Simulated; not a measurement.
# Bi_Sn (0) in a 72-atom cell of SnO2 (P4_2/mnm)

Wanted: the geometry of Bi_Sn at charge 0 in SnO2 (P4_2/mnm), and the states that it brings. We take a cell of 72 host atoms with 1 Sn taken out and 1 Bi put in.

Method: plane-wave PAW DFT, r2SCAN; relaxation and single points of a defect supercell.

## Step 1: The structure

The cell holds 72 atoms: 23 Sn, 48 O and 1 Bi. Cell: a = 9.516 Å, b = 9.516 Å, c = 9.602 Å, α = 90.0°, β = 90.0°, γ = 90.0°. It derives from SnO2 (space group P4_2/mnm). Nearest the centre at fractional (0.500, 0.500, 0.667): Bi68 at 0.00 Å, O71 at 2.06 Å, O18 at 2.06 Å, O28 at 2.07 Å, O45 at 2.07 Å, O34 at 2.07 Å, O51 at 2.07 Å, Sn62 at 3.20 Å.

Structure file:

```xyz
72
Lattice="9.5155 0.0000 0.0000 0.0000 9.5155 0.0000 0.0000 0.0000 9.6020" Properties=species:S:1:pos:R:3 pbc="T T T"
Sn    2.3789    2.3789    1.6003
Sn    0.0000    0.0000    0.0000
O     0.9233    3.8345    1.6003
O     3.8345    0.9233    1.6003
O     1.4556    1.4556    0.0000
O     3.3022    3.3022    0.0000
Sn    2.3789    2.3789    4.8010
Sn    0.0000    0.0000    3.2007
O     0.9233    3.8345    4.8010
O     3.8345    0.9233    4.8010
O     1.4556    1.4556    3.2007
O     3.3022    3.3022    3.2007
Sn    2.3789    2.3789    8.0017
Sn    0.0000    0.0000    6.4014
O     0.9233    3.8345    8.0017
O     3.8345    0.9233    8.0017
O     1.4556    1.4556    6.4014
O     3.3022    3.3022    6.4014
Sn    2.3789    7.1366    1.6003
Sn    0.0000    4.7578    0.0000
O     0.9233    8.5922    1.6003
O     3.8345    5.6810    1.6003
O     1.4556    6.2134    0.0000
O     3.3022    8.0599    0.0000
Sn    2.3789    7.1366    4.8010
Sn    0.0000    4.7578    3.2007
O     0.9233    8.5922    4.8010
O     3.8345    5.6810    4.8010
O     1.4556    6.2134    3.2007
O     3.3022    8.0599    3.2007
Sn    2.3789    7.1366    8.0017
Sn    0.0000    4.7578    6.4014
O     0.9233    8.5922    8.0017
O     3.8345    5.6810    8.0017
O     1.4556    6.2134    6.4014
O     3.3022    8.0599    6.4014
Sn    7.1366    2.3789    1.6003
Sn    4.7578    0.0000    0.0000
O     5.6810    3.8345    1.6003
O     8.5922    0.9233    1.6003
O     6.2134    1.4556    0.0000
O     8.0599    3.3022    0.0000
Sn    7.1366    2.3789    4.8010
Sn    4.7578    0.0000    3.2007
O     5.6810    3.8345    4.8010
O     8.5922    0.9233    4.8010
O     6.2134    1.4556    3.2007
O     8.0599    3.3022    3.2007
Sn    7.1366    2.3789    8.0017
Sn    4.7578    0.0000    6.4014
O     5.6810    3.8345    8.0017
O     8.5922    0.9233    8.0017
O     6.2134    1.4556    6.4014
O     8.0599    3.3022    6.4014
Sn    7.1366    7.1366    1.6003
Sn    4.7578    4.7578    0.0000
O     5.6810    8.5922    1.6003
O     8.5922    5.6810    1.6003
O     6.2134    6.2134    0.0000
O     8.0599    8.0599    0.0000
Sn    7.1366    7.1366    4.8010
Sn    4.7578    4.7578    3.2007
O     5.6810    8.5922    4.8010
O     8.5922    5.6810    4.8010
O     6.2134    6.2134    3.2007
O     8.0599    8.0599    3.2007
Sn    7.1366    7.1366    8.0017
Bi    4.7578    4.7578    6.4014
O     5.6810    8.5922    8.0017
O     8.5922    5.6810    8.0017
O     6.2134    6.2134    6.4014
O     8.0599    8.0599    6.4014
```

Known beforehand: the electronic dielectric constant, (4.60, 4.60, 4.91), and the static one, (13.48, 13.48, 10.42), from a response run on this crystal (DFPT, PBEsol) at that run's own cell.

The cell's shortest repeat is 9.5 Å.

The total moment is held at 1 μB.

## Step 2: Relaxation, r2SCAN

Random displacements of about 0.05 Å break the site symmetry at the start, so that the relaxation can reach a distorted minimum if there is one. Forces are taken at one point at (¼, ¼, ¼). The electron count is odd, so at least one spin is unpaired; this run locks the moment at 1 μB.

q0_M1.relax/input.yaml

```yaml
crystal:
  lattice:
    - [4.75775154, 0.0, 0.0]
    - [0.0, 4.75775154, 0.0]
    - [0.0, 0.0, 3.20068146]
  atoms:
    - { symbol: Sn, position: [0.5, 0.5, 0.5] }
    - { symbol: Sn, position: [0.0, 0.0, 0.0] }
    - { symbol: O, position: [0.19405723, 0.80594277, 0.5] }
    - { symbol: O, position: [0.80594277, 0.19405723, 0.5] }
    - { symbol: O, position: [0.30594277, 0.30594277, 0.0] }
    - { symbol: O, position: [0.69405723, 0.69405723, 0.0] }
  supercell: [2, 2, 3]
  defects: [{ substitution: { at: 67, symbol: Bi } }]
basis:
  ecutwfc: 500
  xc_grid: 2
hamiltonian:
  xc: r2scan
  pseudopotentials: { kind: paw, paw: { folder: soft_1 } }
kpoints:
  mp_grid: { grid: [1, 1, 1], shift: [0.25, 0.25, 0.25] }
magnetization:
  spin_polarized: true
  initial_magnetization: 1
  spin_locking: { lock_magnetization: hard }
scf:
  occupations: { method: fixed }
  max_iter: 80
output:
  forces: true
  charged_corrections: { epsilon: [4.6, 4.6, 4.91], static_epsilon: [13.48, 13.48, 10.42] }
relax:
  f_tol: 0.02
  max_steps: 80
  random_displacement: { amplitude: 0.05, seed: 4190 }
checkpoint:
  write: "../q0_M1.relax.run"
  compress: false
  write_wavefunctions: true
  write_every: 100000
```

The run is started by

```sh
> dft run input.yaml --threads 4 --pin off --max-ram 15073MiB --backend cpu --events-out ev --progress --plain --runs-dir out
```

Numbers of over 12 decimals in the logs are rounded to 6 here.

Log:

```text
[... repeated set-up lines and file paths are left out, and long positions are rounded to six places ...]
Warning: This run holds its total moment fixed (magnetization.spin_locking.lock_magnetization: hard) and mixes its density by anderson or broyden (scf.mixing.algorithm, typed or taken by auto). [...]
Engine: dft, aarch64-unknown-linux-gnu
Pseudopotentials: kind: paw
Pseudopotential: Sn, paw, valence charge 14, recommended cutoff 500 eV (meta_gga), soft_1/Sn.paw
Pseudopotential: O, paw, valence charge 6, recommended cutoff 500 eV (meta_gga), soft_1/O.paw
Pseudopotential: Bi, paw, valence charge 15, recommended cutoff 500 eV (meta_gga), soft_1/Bi.paw
Functional definition: r2SCAN
  parameter k0 = 0.174
  parameter k1 = 0.065
  parameter a1 = 4.9479
  exchange = r2scan_x(k0 = k0, k1 = k1, a1 = a1)
  correlation = r2scan_c
Crystal: 72 atoms, lattice volume = 869.415 Å³
Basis set: ecut = 500 eV, 22119 PW (Γ), exchange–correlation on 144×144×144 points (8 copies of the dense FFT grid, shifted against one another)
Bands: 385, of which v1, the nominal top of the filled ones, is band 313 counted from 1 (312 counted from 0)
Symmetry: 1 space group operations
k-points: 1
Non-local potential: Sn, projectors of the file, l = 0: 2, l = 1: 2, l = 2: 2, l = 3: 1
Non-local potential: O, projectors of the file, l = 0: 2, l = 1: 2, l = 2: 1
Non-local potential: Bi, projectors of the file, l = 0: 2, l = 1: 2, l = 2: 2, l = 3: 1
PAW form: soft (Blöchl's): semilocal exchange-correlation on the pseudo side does not see the compensation charge
PAW frozen core: Sn, regenerated for the run's functional (the file was generated under x = pbe(κ = 0.804, μ = 0.219515), c = pbe(β = 0.066725))
PAW frozen core: O, regenerated for the run's functional (the file was generated under x = pbe(κ = 0.804, μ = 0.219515), c = pbe(β = 0.066725))
PAW frozen core: Bi, regenerated for the run's functional (the file was generated under x = pbe(κ = 0.804, μ = 0.219515), c = pbe(β = 0.066725))
PAW one-centre angular grid: Sn, 590 points (default); XC on 160 Gauss nodes
PAW one-centre angular grid: O, 302 points (default); XC on 160 Gauss nodes
PAW one-centre angular grid: Bi, 590 points (default); XC on 160 Gauss nodes
Initial density: superposition of atomic densities (chi_scale 0.1, normalization cell, long waves kept (reshape's long-wave potential 0.06 eV rms))
Starting moments: Σ|m| = 1 μB on 72 of 72 sites
Initial wavefunctions: pseudopotential atomic-orbital guess
Functional: x = r2scan, c = r2scan; τ floored in thin density (d = 2e-4 eV/Å³)
SCF iter   1: F=—  HF=-178602.799852 eV  |F-HF|=—  |Δ(HF+E_count)|=         —  Δρ=4.19e-2 (↑4.10e-2 ↓4.19e-2)  dr2=4.85e1  dr2_τ=1.56e0  dr2_m=1.57e-2  M=1.000 μB ∫|m|=1.015 μB  β_m=1.20  ethr=3.10e-3  ⟨swp⟩=4.0  Hψ=2495  notcnv=0  defer=139
preconditioner: auto → Resta (q_TF=auto, 2.582 Å⁻¹)  ε∞=3.2  [insulator: Δε(μ)=1.071 eV  Ē_g=21.160 eV  n_scr=250 (ndim 8)  ℏωp=31.5 eV  f_vac=0.000  ε∞_Penn≈3.2]
spin=Collinear: Resta preconditioning applied to the charge; magnetization (m = ρ↑ − ρ↓) channel mixes plain (no charge-response kernel on spin).
SCF iter   2: F=—  HF=-178598.874554 eV  |F-HF|=—  |Δ(HF+E_count)|=    3.93e0  Δρ=2.69e-2 (↑2.69e-2 ↓2.68e-2)  dr2=1.81e1  dr2_τ=1.30e-1  dr2_m=2.11e-3  M=1.000 μB ∫|m|=1.071 μB  β_m=1.20  ethr=3.10e-3  ⟨swp⟩=3.0  Hψ=1458  notcnv=0  defer=137  κ⁻¹=1.0e0(r=1)
SCF iter   3: F=—  HF=-178599.222734 eV  |F-HF|=—  |Δ(HF+E_count)|=   3.48e-1  Δρ=1.36e-2 (↑1.36e-2 ↓1.36e-2)  dr2=3.26e0  dr2_τ=4.58e-2  dr2_m=1.93e-4  M=1.000 μB ∫|m|=1.091 μB  β_m=1.20  ethr=2.90e-3  ⟨swp⟩=2.5  Hψ=1066  notcnv=0  defer=139  κ⁻¹=8.3e-2(r=2)
SCF iter   4: F=—  HF=-178599.551012 eV  |F-HF|=—  |Δ(HF+E_count)|=   3.28e-1  Δρ=6.53e-3 (↑6.51e-3 ↓6.53e-3)  dr2=6.15e-1  dr2_τ=1.61e-2  dr2_m=1.08e-4  M=1.000 μB ∫|m|=1.091 μB  β_m=1.20  ethr=5.22e-4  ⟨swp⟩=2.5  Hψ=1195  notcnv=0  defer=141  κ⁻¹=1.4e-2(r=3)
SCF iter   5: F=—  HF=-178599.658794 eV  |F-HF|=—  |Δ(HF+E_count)|=   1.08e-1  Δρ=1.32e-3 (↑1.32e-3 ↓1.29e-3)  dr2=2.94e-2  dr2_τ=7.75e-4  dr2_m=1.29e-4  M=1.000 μB ∫|m|=1.095 μB  β_m=1.20  ethr=9.84e-5  ⟨swp⟩=2.0  Hψ=900  notcnv=0  defer=141  κ⁻¹=3.9e-4(r=4)
SCF iter   6: F=—  HF=-178599.675200 eV  |F-HF|=—  |Δ(HF+E_count)|=   1.64e-2  Δρ=6.85e-4 (↑6.48e-4 ↓6.85e-4)  dr2=6.97e-3  dr2_τ=1.95e-4  dr2_m=3.84e-5  M=1.000 μB ∫|m|=1.097 μB  β_m=1.20  ethr=4.71e-6  ⟨swp⟩=2.0  Hψ=1139  notcnv=0  defer=141  κ⁻¹=1.0e-4(r=5)
SCF iter   7: F=—  HF=-178599.680899 eV  |F-HF|=—  |Δ(HF+E_count)|=   5.70e-3  Δρ=2.45e-4 (↑2.45e-4 ↓2.45e-4)  dr2=9.42e-4  dr2_τ=2.88e-5  dr2_m=2.55e-5  M=1.000 μB ∫|m|=1.099 μB  β_m=1.20  ethr=1.12e-6  ⟨swp⟩=2.0  Hψ=1326  notcnv=0  defer=141  κ⁻¹=4.5e-5(r=6)
SCF iter   8: F=—  HF=-178599.681315 eV  |F-HF|=—  |Δ(HF+E_count)|=   4.16e-4  Δρ=1.17e-4 (↑1.16e-4 ↓1.17e-4)  dr2=2.71e-4  dr2_τ=5.42e-6  dr2_m=1.29e-6  M=1.000 μB ∫|m|=1.098 μB  β_m=1.20  ethr=1.51e-7  ⟨swp⟩=2.0  Hψ=922  notcnv=0  defer=141  κ⁻¹=5.9e-6(r=7)
SCF iter   9: F=—  HF=-178599.681310 eV  |F-HF|=—  |Δ(HF+E_count)|=   4.51e-6  Δρ=3.73e-5 (↑3.73e-5 ↓3.27e-5)  dr2=2.80e-5  dr2_τ=4.68e-7  dr2_m=9.16e-7  M=1.000 μB ∫|m|=1.097 μB  β_m=1.20  ethr=4.34e-8  ⟨swp⟩=2.0  Hψ=1248  notcnv=0  defer=141  κ⁻¹=1.6e-6(r=8)
SCF iter  10: F=-178599.681330 eV  HF=-178599.681331 eV  |F-HF|=6.51e-7  |Δ(HF+E_count)|=   2.07e-5  Δρ=1.59e-5 (↑1.57e-5 ↓1.59e-5)  dr2=3.32e-6  dr2_τ=1.44e-7  dr2_m=3.94e-8  M=1.000 μB ∫|m|=1.098 μB  ethr=1.60e-9  ⟨swp⟩=4.0  Hψ=2234  notcnv=0
SCF 1 converged in 10 iterations: F = -178599.681330 eV  dr2 = 3.32e-6
  greatest PAW one-centre occupation: 0.996 electrons in one spin orbital (limit 2), on the Sn atom at site 0 (counted from 0), in its partial waves of l = 2
relax step   1: F+E_penalty+E_count = -178599.68133034 eV  Δ(F+E_penalty+E_count) = +0.000e0 eV  max|allowed force component| = 2.344e0 eV/Å  Δτ_max = 0.0000 Å  (10 SCF iters, dr2 threshold 1.00e-5 eV, accepted)
[... the SCF cycles and remarks between the steps are left out from here to the last step ...]
relax step   2: F+E_penalty+E_count = -178601.66544765 eV  Δ(F+E_penalty+E_count) = -1.984e0 eV  max|allowed force component| = 1.067e0 eV/Å  Δτ_max = 0.1253 Å  (7 SCF iters, dr2 threshold 1.00e-4 eV, accepted)
relax step   3: F+E_penalty+E_count = -178602.05883895 eV  Δ(F+E_penalty+E_count) = -3.934e-1 eV  max|allowed force component| = 1.803e-1 eV/Å  Δτ_max = 0.0734 Å  (7 SCF iters, dr2 threshold 7.12e-5 eV, accepted)
relax step   4: F+E_penalty+E_count = -178602.07315508 eV  Δ(F+E_penalty+E_count) = -1.432e-2 eV  max|allowed force component| = 5.343e-2 eV/Å  Δτ_max = 0.0116 Å  (7 SCF iters, dr2 threshold 2.03e-6 eV, accepted)
SCF iter   1: F=—  HF=-178602.071685 eV  |F-HF|=—  |Δ(HF+E_count)|=         —  Δρ=4.57e-4 (↑4.19e-4 ↓4.57e-4)  dr2=2.91e-3  dr2_τ=7.07e-3  dr2_m=4.94e-5  M=1.000 μB ∫|m|=1.142 μB  β_m=1.20  ethr=6.22e-6  ⟨swp⟩=5.0  Hψ=1571  notcnv=0  defer=141
SCF iter   2: F=—  HF=-178602.074268 eV  |F-HF|=—  |Δ(HF+E_count)|=   2.58e-3  Δρ=2.83e-4 (↑2.83e-4 ↓2.83e-4)  dr2=1.20e-3  dr2_τ=1.67e-5  dr2_m=4.01e-7  M=1.000 μB ∫|m|=1.142 μB  β_m=1.20  ethr=4.66e-7  ⟨swp⟩=2.0  Hψ=1463  notcnv=0  defer=141  κ⁻¹=1.0e0(r=1)
SCF iter   3: F=—  HF=-178602.074241 eV  |F-HF|=—  |Δ(HF+E_count)|=   2.71e-5  Δρ=1.59e-4 (↑1.59e-4 ↓1.59e-4)  dr2=3.84e-4  dr2_τ=7.05e-6  dr2_m=1.00e-7  M=1.000 μB ∫|m|=1.142 μB  β_m=1.20  ethr=1.91e-7  ⟨swp⟩=2.0  Hψ=706  notcnv=0  defer=136  κ⁻¹=3.2e-2(r=2)
SCF iter   4: F=—  HF=-178602.074357 eV  |F-HF|=—  |Δ(HF+E_count)|=   1.16e-4  Δρ=4.70e-5 (↑4.70e-5 ↓4.66e-5)  dr2=6.25e-5  dr2_τ=5.43e-7  dr2_m=2.98e-8  M=1.000 μB ∫|m|=1.142 μB  β_m=1.20  ethr=6.14e-8  ⟨swp⟩=2.0  Hψ=1206  notcnv=0  defer=136  κ⁻¹=5.4e-4(r=3)
SCF iter   5: F=—  HF=-178602.075494 eV  |F-HF|=—  |Δ(HF+E_count)|=   1.14e-3  Δρ=2.20e-5 (↑2.17e-5 ↓2.20e-5)  dr2=1.44e-5  dr2_τ=1.98e-7  dr2_m=6.81e-8  M=1.000 μB ∫|m|=1.142 μB  β_m=1.20  ethr=1.00e-8  ⟨swp⟩=2.5  Hψ=1139  notcnv=0  defer=136  κ⁻¹=3.8e-4(r=4)
SCF iter   6: F=—  HF=-178602.075497 eV  |F-HF|=—  |Δ(HF+E_count)|=   2.66e-6  Δρ=5.84e-6 (↑5.66e-6 ↓5.84e-6)  dr2=5.48e-7  dr2_τ=1.66e-8  dr2_m=1.03e-8  M=1.000 μB ∫|m|=1.142 μB  β_m=1.20  ethr=2.31e-9  ⟨swp⟩=2.0  Hψ=1244  notcnv=0  defer=136  κ⁻¹=9.4e-5(r=5)
SCF iter   7: F=—  HF=-178602.075497 eV  |F-HF|=—  |Δ(HF+E_count)|=   7.33e-7  Δρ=3.79e-6 (↑3.79e-6 ↓3.74e-6)  dr2=2.00e-7  dr2_τ=6.70e-9  dr2_m=9.14e-10  M=1.000 μB ∫|m|=1.142 μB  β_m=1.20  ethr=1.60e-11  ⟨swp⟩=4.0  Hψ=2279  notcnv=0  κ⁻¹=1.1e-5(r=6)
SCF iter   8: F=—  HF=-178602.075498 eV  |F-HF|=—  |Δ(HF+E_count)|=   4.72e-7  Δρ=2.40e-6 (↑2.40e-6 ↓2.40e-6)  dr2=7.88e-8  dr2_τ=2.13e-9  dr2_m=2.21e-10  M=1.000 μB ∫|m|=1.142 μB  β_m=1.20  ethr=1.60e-11  ⟨swp⟩=3.0  Hψ=2028  notcnv=0  κ⁻¹=2.7e-6(r=7)
SCF iter   9: F=-178602.075498 eV  HF=-178602.075498 eV  |F-HF|=2.68e-9  |Δ(HF+E_count)|=   2.35e-7  Δρ=5.70e-7 (↑5.70e-7 ↓5.69e-7)  dr2=5.90e-9  dr2_τ=1.10e-10  dr2_m=4.99e-11  M=1.000 μB ∫|m|=1.142 μB  ethr=1.26e-11  ⟨swp⟩=4.0  Hψ=2129  notcnv=0
SCF 5 converged in 9 iterations: F = -178602.075498 eV  dr2 = 5.90e-9
relax step   5: F+E_penalty+E_count = -178602.07549797 eV  Δ(F+E_penalty+E_count) = -2.343e-3 eV  max|allowed force component| = 5.090e-3 eV/Å  Δτ_max = 0.0115 Å  (9 SCF iters, accepted)
NSCF: frozen V_eff on 1 k-points
the band table was solved once a step of the walk had ended and its energy, with any forces and stress, was formed, with the checks that follow a solve (3381 applications of the Hamiltonian). They found nothing against the state; [...]
iter 1 solved again at ethr=1.00e-12 eV; its pass at ethr=3.10e-3 eV (dr2=5.94e-9 eV) is discarded
SCF iter   1: F=—  HF=-178602.075498 eV  |F-HF|=—  |Δ(HF+E_count)|=         —  Δρ=5.69e-7 (↑5.69e-7 ↓5.68e-7)  dr2=5.90e-9  dr2_τ=1.10e-10  dr2_m=5.00e-11  M=1.000 μB ∫|m|=1.142 μB  β_m=1.20  ethr=1.00e-12  ⟨swp⟩=2.0  Hψ=2718  notcnv=0
SCF iter   2: F=-178602.075498 eV  HF=-178602.075498 eV  |F-HF|=2.91e-10  |Δ(HF+E_count)|=   1.16e-9  Δρ=4.08e-7 (↑4.08e-7 ↓4.07e-7)  dr2=3.16e-9  dr2_τ=5.33e-11  dr2_m=1.44e-12  M=1.000 μB ∫|m|=1.142 μB  ethr=1.00e-12  ⟨swp⟩=2.0  Hψ=1403  notcnv=0
SCF 6 converged in 2 iterations: F = -178602.075498 eV  dr2 = 3.16e-9
NSCF: frozen V_eff on 1 k-points
the band table was solved once a step of the walk had ended and its energy, with any forces and stress, was formed, with the checks that follow a solve (2454 applications of the Hamiltonian). They found nothing against the state; [...]
SCF converged after 2 iterations
Stability not checked: this state was not tested for a lower state beside it, because the mixer in use, unlike msr1, does not test its closes by its own steps (another_mixer; see scf.mixing.algorithm and scf.lower_state_search)
Magnetization: 1.0000 μB (313.0000 up, 312.0000 down)
Absolute magnetization: 1.1345 μB (∫|ρ↑−ρ↓|, with the PAW one-centre terms)
Spin contamination: 0.0022 ħ² per cell (⟨S²⟩ above its minimum at these occupations)
Per-site moments (μB) at R_I (Å): [(0.000276525, 0.848165), (8.745878646395366e-5, 0.844824), (0.00148315, 0.848202), [... 69 left out ...]
Free energy (F): -178602.075498 eV
Harris-Foulkes:  -178602.075498 eV  (|F-HF|=2.91e-10)
Internal energy: -178602.075498 eV  (E = F + TS)
E sigma→0 (E₀):  -178602.075498 eV
Fermi energy:    10.400583 (↑ 10.400583, ↓ 8.870688) eV
--- Per-component energies (eV) ---
  E_band       = -1883.402342
  E_kinetic    = 12350.298879
  E_local      = -38417.548863  (includes V_loc(G=0)·N_el)
  E_nonlocal   = 6245.065524
  E_hartree    = 17394.445723
  E_xc         = -6183.770380
  E_vxc        = -6972.002610  (∫ρ·V_xc dr)
  E_paw        = -119814.161990  (= ΣΔE_a)
  E_vpaw       = -10315.427460  (= ΣTr[D̂ρ^β])
  E_aug_tail   = 0.014987  (compensation charges beyond the density's cutoff)
  E_vtau       = 437.305841  (kinetic-family band-sum trace: ∫τ·v_τ [+ j·A + Jᵃ·Aᵃ] dr)
  E_ewald      = -50192.673953
  E_core_change = 16.254575  (= ΣΔE_core)
  E_smearing   = -0.000000  (= −TS)
  E_closure    = -0.000000  (closes the sum)
  Σ components = -178602.075498   (vs F -178602.075498, Δ=0.00e0)
--- Forces (eV/Å), atoms counted from 1 ---
  atom   1  Sn     0.00010876     0.00162538     0.00120359
  atom   2  Sn     0.00054001    -0.00035437     0.00255513
  [... 15 atoms left out ...]
  atom  18  O      0.00043992     0.00164095     0.00508317
  [... 9 atoms left out ...]
  atom  28  O      0.00156251    -0.00084393    -0.00147869
  [... 5 atoms left out ...]
  atom  34  O      0.00104871    -0.00225427    -0.00064372
  [... 10 atoms left out ...]
  atom  45  O     -0.00067841     0.00201641    -0.00109043
  [... 5 atoms left out ...]
  atom  51  O     -0.00197857     0.00084200     0.00017633
  [... 1 atom left out ...]
  atom  53  O     -0.00147666     0.00007140     0.00133480
  [... 2 atoms left out ...]
  atom  56  Sn     0.00007556     0.00078866    -0.00355572
  [... 5 atoms left out ...]
  atom  62  Sn     0.00003196     0.00031974     0.00277321
  [... 5 atoms left out ...]
  atom  68  Bi     0.00047623    -0.00019442    -0.00044863
  [... 2 atoms left out ...]
  atom  71  O     -0.00094783    -0.00078446    -0.00498670
  [... 1 atom left out ...]
  max |Σ_I F_I| component: 1.98e-4 eV/Å
--- Band table (eV) ---
  k-point 0 ↑: bands = ["-13.4944", "-13.4523", "-13.1106", "-13.0109", [... 377 left out ...] "21.0339", "21.0566", "21.0866", "21.1287"]
  k-point 0 ↓: bands = ["-13.3831", "-13.3436", "-12.9467", "-12.8356", [... 377 left out ...] "21.0405", "21.0759", "21.1029", "21.1424"]
--- Relaxed structure (5 steps of the walk, 5 accepted, 0 SCFs on fresh bases) ---
  F+E_penalty+E_count = -178602.07549797 eV   max|allowed force component| = 5.090e-3 eV/Å
  atoms:
    - { symbol: Sn, position: [0.250944, 0.250982, 0.166577] }
    - { symbol: Sn, position: [0.000118, 0.000158, 0.000873] }
    [... 15 atoms left out ...]
    - { symbol: O, position: [0.339601, 0.339593, 0.666562] }
    [... 9 atoms left out ...]
    - { symbol: O, position: [0.399177, 0.601157, 0.488341] }
    [... 5 atoms left out ...]
    - { symbol: O, position: [0.399107, 0.601096, 0.844826] }
    [... 10 atoms left out ...]
    - { symbol: O, position: [0.601122, 0.399216, 0.488349] }
    [... 5 atoms left out ...]
    - { symbol: O, position: [0.601070, 0.399154, 0.844807] }
    [... 1 atom left out ...]
    - { symbol: O, position: [0.652047, 0.154968, 0.666540] }
    [... 2 atoms left out ...]
    - { symbol: Sn, position: [0.500126, 0.500148, 0.003402] }
    [... 5 atoms left out ...]
    - { symbol: Sn, position: [0.500117, 0.500146, 0.329754] }
    [... 5 atoms left out ...]
    - { symbol: Bi, position: [0.500113, 0.500168, 0.666582] }
    [... 2 atoms left out ...]
    - { symbol: O, position: [0.660659, 0.660708, 0.666554] }
    [... 1 atom left out ...]
```

Elapsed: 6.3 min, on 4 threads of Arm Neoverse V1, shared host; peak memory 5 GiB.

The steps of the relaxation:

```csv
step,energy less that of the first step (eV),largest force component (eV/Å)
1,0.0000,2.3441
2,-1.9841,1.0675
3,-2.3775,0.1803
4,-2.3918,0.0534
5,-2.3942,0.0051
```

The atoms that moved most (Å, from the sites as typed, ahead of the random displacement, the mean shift of all atoms taken out):

```csv
atom,dx,dy,dz,length
O34,-0.038,0.037,0.111,0.123
O51,0.037,-0.038,0.111,0.123
O28,-0.037,0.038,-0.111,0.123
O45,0.038,-0.037,-0.111,0.123
O18,-0.072,-0.072,0.000,0.102
O71,0.072,0.072,0.000,0.102
Sn7,-0.031,-0.031,-0.014,0.047
Sn67,0.031,0.031,0.014,0.047
```

The largest force component ends at 0.0051 eV/Å, within the tolerance of 0.02 eV/Å. The energy fell by 2.39 eV, counted from the randomly displaced start.

Neighbours of Bi68 at the end:

```csv
atom,distance (Å)
O71,2.160
O18,2.160
O28,2.185
O34,2.185
O51,2.185
O45,2.185
Sn56,3.234
Sn62,3.234
```

(Continued in part 2 of 2.)

[Logs are printed without paths, hosts, clocks, repeated set-up lines and the standing remarks that a program may print on its own settings, such as how far it seeks lower states.]

[Hosts, paths, dates, database ids (printed as entryN), source tags and the programs' standing remarks are cut or masked in the printed files.]

[A defect's name tells the site on which it was built; relaxed atoms can leave that site.]

[For some hosts the program warned that the k-mesh of the response run may be too coarse for force constants and the static dielectric constant; such warnings are not shown here.]
